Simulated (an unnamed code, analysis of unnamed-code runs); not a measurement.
# V_F (F centre) in LiF (Fm-3m): configuration coordinates (+1/0)

How strongly does a change of charge at V_F (F centre) couple to the lattice of LiF (Fm-3m)? We take a cell of 64 host atoms with 1 F taken out, with the states relaxed beforehand.

Main program and level: unnamed code; plane-wave PAW DFT, r2SCAN; two charge states of a defect supercell on the line between their minima, with what follows for optical transitions and capture.

## Step 1: Starting point

The cell holds 63 atoms: 32 Li and 31 F. Its edges and angles: a = 7.979 Å, b = 7.979 Å, c = 7.979 Å, α = 90.0°, β = 90.0°, γ = 90.0°. It derives from LiF (space group Fm-3m). Nearest the centre at fractional (0.250, 0.500, 0.500): Li56 at 2.03 Å, Li28 at 2.03 Å, Li19 at 2.04 Å, Li27 at 2.04 Å, Li12 at 2.04 Å, Li25 at 2.04 Å, F61 at 2.83 Å, F52 at 2.83 Å.

The host's dielectric constants go in as inputs: 2.09 for the electrons alone, 9.00 with the ions, computed on the host (DFPT, PBEsol, on the r2SCAN cell), and a cell off the functional's own equilibrium shifts the ionic part.

The cell's shortest repeat is 8.0 Å.

Found beforehand by place-levels on the two relaxed states: the level (+1/0) lies 6.55 eV above the valence top of a gap of 10.33 eV (r2SCAN).

## Step 2: Charge 0 at its own minimum

This point is the zero of the line: the relaxed structure of the state that holds the electron.

cc1.q0_M1.l0/input.yaml

```yaml
crystal:
  lattice:
    - [7.97926893, 0.0, 0.0]
    - [0.0, 7.97926893, 0.0]
    - [0.0, 0.0, 7.97926893]
  atoms:
    - { symbol: Li, position: [-0.00060409862, -0.0001971401, 3.179513e-05] }
    - { symbol: Li, position: [-0.00016676102, 0.24997963491, 0.25023443685] }
    - { symbol: Li, position: [0.24964396898, -0.00020366023, 0.24897591344] }
    - { symbol: Li, position: [0.24965525734, 0.24872025826, 3.604089e-05] }
    - { symbol: F, position: [-0.0003662598, -0.0002099375, 0.25001145785] }
    - { symbol: F, position: [-0.00035676999, 0.24976404347, 4.209727e-05] }
    - { symbol: F, position: [0.24967250161, -0.00021025776, 4.472065e-05] }
    - { symbol: F, position: [0.24966169803, 0.2487739075, 0.24903177687] }
    - { symbol: Li, position: [-0.00142731817, -0.00021072719, 0.50003660624] }
    - { symbol: Li, position: [-0.00014877077, 0.24998563984, 0.74983272616] }
    - { symbol: Li, position: [0.24966351733, -0.00021110849, 0.75111049139] }
    - { symbol: Li, position: [0.24964814602, 0.24470331048, 0.50005433169] }
    - { symbol: F, position: [-0.00035688477, -0.00020571837, 0.75007014241] }
    - { symbol: F, position: [-0.00135394702, 0.24877081708, 0.50003694736] }
    - { symbol: F, position: [0.24967331525, -0.00020091779, 0.50004715415] }
    - { symbol: F, position: [0.24967071742, 0.2487811887, 0.75105894204] }
    - { symbol: Li, position: [-0.00141983697, 0.49978649079, 2.931404e-05] }
    - { symbol: Li, position: [-0.00015586794, 0.74958971859, 0.25021589927] }
    - { symbol: Li, position: [0.24963072208, 0.49976935564, 0.24495713693] }
    - { symbol: Li, position: [0.24966005526, 0.75086086069, 4.535222e-05] }
    - { symbol: F, position: [-0.00135311818, 0.4997850449, 0.24901813488] }
    - { symbol: F, position: [-0.0003586882, 0.74981953255, 3.973053e-05] }
    - { symbol: F, position: [0.24967416392, 0.49979238668, 4.490428e-05] }
    - { symbol: F, position: [0.24965901286, 0.75080045118, 0.24903468784] }
    - { symbol: Li, position: [-0.00542129281, 0.49979085656, 0.50003979791] }
    - { symbol: Li, position: [-0.00014991343, 0.7496073658, 0.74984642073] }
    - { symbol: Li, position: [0.2496490156, 0.49980278012, 0.75512390992] }
    - { symbol: Li, position: [0.24963669155, 0.75487512172, 0.50003986315] }
    - { symbol: F, position: [-0.0013525533, 0.49979398479, 0.75106564485] }
    - { symbol: F, position: [-0.00134825308, 0.7508091143, 0.50003674313] }
    - { symbol: F, position: [0.24966906891, 0.75080170503, 0.75105403853] }
    - { symbol: Li, position: [0.4999123115, -0.00021493788, 5.49237e-05] }
    - { symbol: Li, position: [0.49945665493, 0.2499787731, 0.25023723661] }
    - { symbol: Li, position: [0.7496467411, -0.00021610057, 0.2497673035] }
    - { symbol: Li, position: [0.74965906138, 0.24952345693, 3.016985e-05] }
    - { symbol: F, position: [0.49969808424, -0.00021562739, 0.25001588946] }
    - { symbol: F, position: [0.49970090324, 0.24975867546, 4.50762e-05] }
    - { symbol: F, position: [0.74967019974, -0.00021167801, 4.063213e-05] }
    - { symbol: F, position: [0.74966558091, 0.24975907284, 0.25001123574] }
    - { symbol: Li, position: [0.50072970334, -0.0002188967, 0.50003627561] }
    - { symbol: Li, position: [0.4994649883, 0.24997635822, 0.74985207502] }
    - { symbol: Li, position: [0.74964722124, -0.00021984677, 0.75031186466] }
    - { symbol: Li, position: [0.74965780341, 0.24870971209, 0.50004277541] }
    - { symbol: F, position: [0.49970013963, -0.00021328712, 0.75007586856] }
    - { symbol: F, position: [0.50068192793, 0.24877889192, 0.50004475669] }
    - { symbol: F, position: [0.74965940591, -0.00021623532, 0.50004452944] }
    - { symbol: F, position: [0.74967309634, 0.24976000744, 0.75007031641] }
    - { symbol: Li, position: [0.50072752767, 0.49977816059, 3.848288e-05] }
    - { symbol: Li, position: [0.49944524147, 0.74957018587, 0.25024054049] }
    - { symbol: Li, position: [0.74965966746, 0.49977394822, 0.24896341334] }
    - { symbol: Li, position: [0.74965036532, 0.75004847996, 4.75158e-05] }
    - { symbol: F, position: [0.50067761514, 0.49977985686, 0.24903569716] }
    - { symbol: F, position: [0.49970000958, 0.74981476964, 4.548154e-05] }
    - { symbol: F, position: [0.74966142615, 0.49978846154, 4.309854e-05] }
    - { symbol: F, position: [0.74966678725, 0.74981115221, 0.25001323422] }
    - { symbol: Li, position: [0.50474948205, 0.49977850017, 0.50005121781] }
    - { symbol: Li, position: [0.49946735852, 0.74959109483, 0.74984590116] }
    - { symbol: Li, position: [0.74966532205, 0.49979224389, 0.7511093878] }
    - { symbol: Li, position: [0.74966469549, 0.75085123315, 0.50002771867] }
    - { symbol: F, position: [0.50068596235, 0.49978673491, 0.75105538454] }
    - { symbol: F, position: [0.50067699199, 0.75079083435, 0.50004565253] }
    - { symbol: F, position: [0.74968189832, 0.49978858899, 0.50003576378] }
    - { symbol: F, position: [0.74967386269, 0.74981796821, 0.75007170299] }
  host:
    repeats: [2, 2, 2]
    atoms:
      - { symbol: Li, position: [0.0, 0.0, 0.0] }
      - { symbol: Li, position: [0.0, 0.5, 0.5] }
      # ... 6 more atoms of the perfect host
basis:
  ecutwfc: 500
  xc_grid: 2
hamiltonian:
  xc: r2scan
kpoints:
  mp_grid: { grid: [1, 1, 1] }
magnetization:
  spin_polarized: true
  initial_magnetization: 1
  spin_locking: { lock_magnetization: hard }
scf:
  occupations: { method: fermi_dirac, width: 0.01 }
  max_iter: 60
output:
  forces: true
  charged_corrections:
    epsilon: 2.09
    static_epsilon: 9.0
    defect_position: [0.25, 0.5, 0.5]
  eigenvalues: true
checkpoint:
  read: "../q0_M1.relax_smeared.run"
  write: "../cc1.q0_M1.l0.run"
  compress: false
  write_wavefunctions: false
  write_every: 100000
```

Launch:

```console
dft run input.yaml --threads 4 --pin off --max-ram 14131MiB --backend cpu --events-out ev --progress --plain --runs-dir out
```

Numbers of over 12 decimals in the logs are rounded to 6 here.

The log of the run:

```text
[... repeated set-up lines and file paths are left out, and long positions are rounded to six places ...]
Warning: at least one further symmetry operation maps every atom of the structure, as the run holds it, onto an atom to within 3.11e-5 (fractional), and is not used: no operation is sought that the atoms, as the run holds them, miss by more than 2.00e-5, [...]
Warning: This run holds its total moment fixed (magnetization.spin_locking.lock_magnetization: hard) and mixes its density by anderson or broyden (scf.mixing.algorithm, typed or taken by auto). [...]
Engine: dft, aarch64-unknown-linux-gnu
Pseudopotentials: kind: paw
Pseudopotential: Li, paw, valence charge 3, recommended cutoff 500 eV (meta_gga), Li.paw
Pseudopotential: F, paw, valence charge 7, recommended cutoff 500 eV (meta_gga), F.paw
Functional definition: r2SCAN
  parameter k0 = 0.174
  parameter k1 = 0.065
  parameter a1 = 4.9479
  exchange = r2scan_x(k0 = k0, k1 = k1, a1 = a1)
  correlation = r2scan_c
Crystal: 63 atoms, lattice volume = 508.030 Å³
Basis set: ecut = 500 eV, 12965 PW (Γ), exchange–correlation on 120×120×120 points (8 copies of the dense FFT grid, shifted against one another)
Bands: 220, of which v1, the nominal top of the filled ones, is band 157 counted from 1 (156 counted from 0)
Symmetry: 1 space group operations
Space group: P1 (ITA 1), of the structure as read, at distance tolerance 8.0e-5 Å
Magnetic group: BNS 1.1 (UNI 1), of the structure as read, at distance tolerance 8.0e-5 Å
k-points: 1
Non-local potential: Li, projectors of the file, l = 0: 3, l = 1: 2, l = 2: 1
Non-local potential: F, projectors of the file, l = 0: 2, l = 1: 2, l = 2: 1
PAW form: soft (Blöchl's): semilocal exchange-correlation on the pseudo side does not see the compensation charge
PAW frozen core: F, regenerated for the run's functional (the file was generated under x = pbe(κ = 0.804, μ = 0.219515), c = pbe(β = 0.066725))
PAW one-centre angular grid: Li, 302 points (default); XC on 327 of its mesh's 2665 points in the sphere
PAW one-centre angular grid: F, 302 points (default); XC on 160 Gauss nodes
Initial density: read from a saved state, or passed on in memory by an earlier SCF of this step, an earlier step, the calling program or the single point that the run made first
Stability of the state it starts from, as read at its close in the collinear treatment: not read, because the mixer in use, unlike msr1, does not test its closes by its own steps (another_mixer); its run was given moments
Starting moments: Σ|m| = 1 μB on 63 of 63 sites; this step starts from the density that it was given
Initial wavefunctions: those read from a saved state, or passed on in memory by an earlier step or the calling program
Functional: x = r2scan, c = r2scan; τ floored in thin density (d = 2e-4 eV/Å³)
SCF iter   1: F=—  HF=-31772.105606 eV  |F-HF|=—  |Δ(HF+E_count)|=         —  Δρ=9.35e-7 (↑9.35e-7 ↓9.26e-7)  dr2=8.62e-9  dr2_τ=3.62e-10  dr2_m=7.27e-12  M=1.000 μB ∫|m|=1.020 μB  β_m=1.20  ethr=8.71e-12  ⟨swp⟩=3.5  Hψ=1046  notcnv=0
preconditioner: auto → Resta (q_TF=auto, 2.517 Å⁻¹)  ε∞=2.8  [insulator: Δε(μ)=4.311 eV  Ē_g=16.787 eV  σ=0.010 eV  W_gap=1.00  n_scr=146 (ndim 8)  ℏωp=22.5 eV  f_vac=0.000  D(μ)=0.00/eV (n_scr^D=0)  ε∞_Penn≈2.8]
spin=Collinear: Resta preconditioning applied to the charge; magnetization (m = ρ↑ − ρ↓) channel mixes plain (no charge-response kernel on spin).
SCF iter   2: F=-31772.105606 eV  HF=-31772.105606 eV  |F-HF|=2.57e-9  |Δ(HF+E_count)|=   2.57e-9  Δρ=6.93e-7 (↑6.91e-7 ↓6.93e-7)  dr2=5.13e-9  dr2_τ=2.00e-10  dr2_m=3.40e-13  M=1.000 μB ∫|m|=1.020 μB  ethr=2.75e-12  ⟨swp⟩=2.0  Hψ=728  notcnv=0
SCF 1 converged in 2 iterations: F = -31772.105606 eV  dr2 = 5.13e-9
  greatest PAW one-centre occupation: 0.999 electrons in one spin orbital (limit 2), on the Li atom at site 49 (counted from 0), in its partial waves of l = 0
this state was not tested for a lower state beside it, because the mixer in use, unlike msr1, does not test its closes by its own steps (another_mixer; see scf.mixing.algorithm and scf.lower_state_search)
SCF converged after 2 iterations
Magnetization: 1.0000 μB (157.0000 up, 156.0000 down)
Absolute magnetization: 1.0206 μB (∫|ρ↑−ρ↓|, with the PAW one-centre terms)
Spin contamination: 0.0006 ħ² per cell (⟨S²⟩ above its minimum at these occupations)
Per-site moments (μB) at R_I (Å): [(4.966703260999612e-5, 0.821959), (6.616206700650352e-5, 0.822231), (0.000283739, 0.819344), [... 60 left out ...]
Free energy (F): -31772.105606 eV
Harris-Foulkes:  -31772.105606 eV  (|F-HF|=2.57e-9)
Internal energy: -31772.105606 eV  (E = F + TS)
E sigma→0 (E₀):  -31772.105606 eV
Fermi energy:    7.725022 (↑ 8.878273, ↓ 4.579669) eV
--- Per-component energies (eV) ---
  E_band       = -4039.167533
  E_kinetic    = 7233.787546
  E_local      = -20374.958662  (includes V_loc(G=0)·N_el)
  E_nonlocal   = 1197.224293
  E_hartree    = 7212.547497
  E_xc         = -2836.903868
  E_vxc        = -4149.330656  (∫ρ·V_xc dr)
  E_paw        = -7000.194955  (= ΣΔE_a)
  E_vpaw       = -2671.618341  (= ΣTr[D̂ρ^β])
  E_aug_tail   = 0.035468  (compensation charges beyond the density's cutoff)
  E_vtau       = 300.597978  (kinetic-family band-sum trace: ∫τ·v_τ [+ j·A + Jᵃ·Aᵃ] dr)
  E_ewald      = -17202.669788
  E_core_change = -0.973137  (= ΣΔE_core)
  E_smearing   = -0.000000  (= −TS)
  E_closure    = -0.000000  (closes the sum)
  Σ components = -31772.105606   (vs F -31772.105606, Δ=0.00e0)
--- Forces (eV/Å), atoms counted from 1 ---
  atom   1  Li     0.00005320    -0.00048806     0.00023594
  atom   2  Li     0.00096006     0.00056207     0.00069853
  [... 9 atoms left out ...]
  atom  12  Li     0.00003817     0.00451305    -0.00023283
  [... 6 atoms left out ...]
  atom  19  Li     0.00031233     0.00005492     0.00449937
  [... 4 atoms left out ...]
  atom  24  F      0.00004798     0.00318779    -0.00321221
  atom  25  Li     0.00435994    -0.00025200    -0.00001481
  [... 1 atom left out ...]
  atom  27  Li     0.00002987    -0.00048277    -0.00431766
  atom  28  Li     0.00023303    -0.00445409     0.00001058
  [... 23 atoms left out ...]
  atom  52  F      0.00296938     0.00017465    -0.00316679
  [... 3 atoms left out ...]
  atom  56  Li    -0.00444524    -0.00010786    -0.00019574
  [... 3 atoms left out ...]
  atom  60  F      0.00301637     0.00009838     0.00295300
  atom  61  F      0.00305635     0.00326207    -0.00010615
  [... 2 atoms left out ...]
  max |Σ_I F_I| component: 2.13e-4 eV/Å
--- Band table (eV) ---
  k-point 0 ↑: bands = ["-41.3912", "-41.3545", "-41.3545", "-41.3487", [... 212 left out ...] "19.5274", "19.5275", "19.5275", "19.5509"]
  k-point 0 ↓: bands = ["-41.3890", "-41.3529", "-41.3529", "-41.3477", [... 212 left out ...] "19.5287", "19.5287", "19.5287", "19.5541"]
```

Wall time 6.2 s (4 threads of Arm Neoverse V2, shared host); peak memory 1.1 GiB.

## Step 3: Single points along the line

The two minima differ in many coordinates; the straight line between them reduces these to one, along which both energy curves can be drawn. Points beyond both ends test how harmonic the wells are.

Structures on the straight line R(λ) = R₀ + λ (R₁ − R₀), with the centre of mass held: λ = 0 is the minimum of charge 0, λ = 1 that of charge +1. Each run starts from a saved state.

One of them, charge +1, at λ = -0.6:

The input cc1.qp1.lm0.6/input.yaml repeats cc1.q0_M1.l0/input.yaml but for the atoms, which stand at λ = -0.6, and these sections:

```yaml
total_charge: 1
output:
  forces: true
  charged_corrections:
    epsilon: 2.09
    static_epsilon: 9.0
    defect_position: [0.25, 0.5, 0.5]
checkpoint:
  read: "../qp1.relax_smeared.run"
  write: "../cc1.qp1.lm0.6.run"
  compress: false
  write_wavefunctions: false
  write_every: 100000
```

Left out against it: magnetization.

The log of the run:

```text
[...]
Warning: checkpoint.read: the run can stay near the saved state's solution: 63 site(s) moved relative to the saved geometry (max |Δs| = 2.957e-2 fractional); [...]
[...]
Crystal: 63 atoms, lattice volume = 508.030 Å³
Basis set: ecut = 500 eV, 12965 PW (Γ), exchange–correlation on 120×120×120 points (8 copies of the dense FFT grid, shifted against one another)
[...]
E_corr1          = +1.224947  (monopole, q²α_M/2εL)
  F Makov-Payne    = n/a  (the rows are of the electrons' constant alone; dft place-levels tells what screens the charge)
  no potential alignment in this run, which stands beside a crystal: run the host's input off dft write-host-input, and read the two finished runs by dft place-levels (neither reads a slab, a wire or a sheet, whose cell leaves a vacuum)
--- Band table (eV) ---
[...]
[key lines of the parts left out:]
SCF converged after 9 iterations
Free energy (F): -31776.667578 eV
Fermi energy:    2.963760 eV
```

Elapsed: 7.6 s, on 4 threads; peak memory 0.84 GiB.

One of them, charge 0, moment 1, at λ = -0.6:

The input cc1.q0_M1.lm0.6/input.yaml has the atoms of cc1.qp1.lm0.6/input.yaml; these sections differ:

```yaml
magnetization:
  spin_polarized: true
  initial_magnetization: 1
  spin_locking: { lock_magnetization: hard }
checkpoint:
  read: "../q0_M1.relax_smeared.run"
  write: "../cc1.q0_M1.lm0.6.run"
  compress: false
  write_wavefunctions: false
  write_every: 100000
```

Left out against it: total_charge.

The log of the run:

```text
[...]
Crystal: 63 atoms, lattice volume = 508.030 Å³
Basis set: ecut = 500 eV, 12965 PW (Γ), exchange–correlation on 120×120×120 points (8 copies of the dense FFT grid, shifted against one another)
Bands: 220, of which v1, the nominal top of the filled ones, is band 157 counted from 1 (156 counted from 0)
Symmetry: 1 space group operations
[...]
atom  28  Li     0.00094735     0.69589126    -0.00028309
  [... 23 atoms left out ...]
  atom  52  F     -0.41499507     0.00005596     0.41596758
  [... 3 atoms left out ...]
  atom  56  Li     0.69531280    -0.00020638     0.00040431
  [... 3 atoms left out ...]
  atom  60  F     -0.41648331     0.00020585    -0.41464001
  atom  61  F     -0.41544393    -0.41547785    -0.00020552
  [... 2 atoms left out ...]
  max |Σ_I F_I| component: 1.89e-3 eV/Å
--- Band table (eV) ---
[...]
[key lines of the parts left out:]
SCF converged after 10 iterations
Magnetization: 1.0000 μB (157.0000 up, 156.0000 down)
Free energy (F): -31771.752001 eV
Fermi energy:    6.595178 (↑ 8.279380, ↓ 4.111823) eV
```

Run time: 19 s. Hardware: 4 threads; peak memory 1.2 GiB; 73 s of CPU time.

All points, each state counted from its own lowest energy (eV):

```
   λ  Q (amu½ Å)  charge +1  charge 0, moment 1
-0.6      -0.916     2.6924              0.3536
-0.3      -0.458     1.7845              0.0867
   0       0.000     1.0614              0.0000
0.33       0.504     0.4802              0.1092
0.67       1.023     0.1180              0.4423
   1       1.526     0.0000              0.9728
 1.3       1.984     0.0994              1.6237
 1.6       2.442     0.4036              2.4199
```

The 16 points took 3.3 min together, 8.2 s each at the median.

On a common scale the upper curve is charge +1 with an electron at the conduction bottom, so its minimum is set 3.78 eV (gap less level) over that of charge 0.

## Step 4: Configuration-coordinate diagram

Each curve is fitted by a parabola E = ½ Ω² Q² through its own minimum; ħΩ is the phonon energy of the one effective mode and S = relaxation energy / ħΩ its Huang–Rhys factor.

ΔQ = 1.526 amu½ Å, ΔR = 0.452 Å, so the mode's mass is 11.4 amu.

```
             state  ħΩ (meV)  relaxation energy (eV)      S  largest miss of the parabola (meV)
         charge +1      61.5                   1.061  17.25                                23.8
charge 0, moment 1      58.5                   0.973  16.63                                20.4
```

(Part 1 of 2 ends here.)

[Logs are printed without paths, hosts, clocks, repeated set-up lines and the standing remarks that a program may print on its own settings, such as how far it seeks lower states.]

[Hosts, paths, dates, database ids (printed as entryN), source tags and the programs' standing remarks are cut or masked in the printed files.]

[For some hosts the program warned that the k-mesh of the response run may be too coarse for force constants and the static dielectric constant; such warnings are not shown here.]
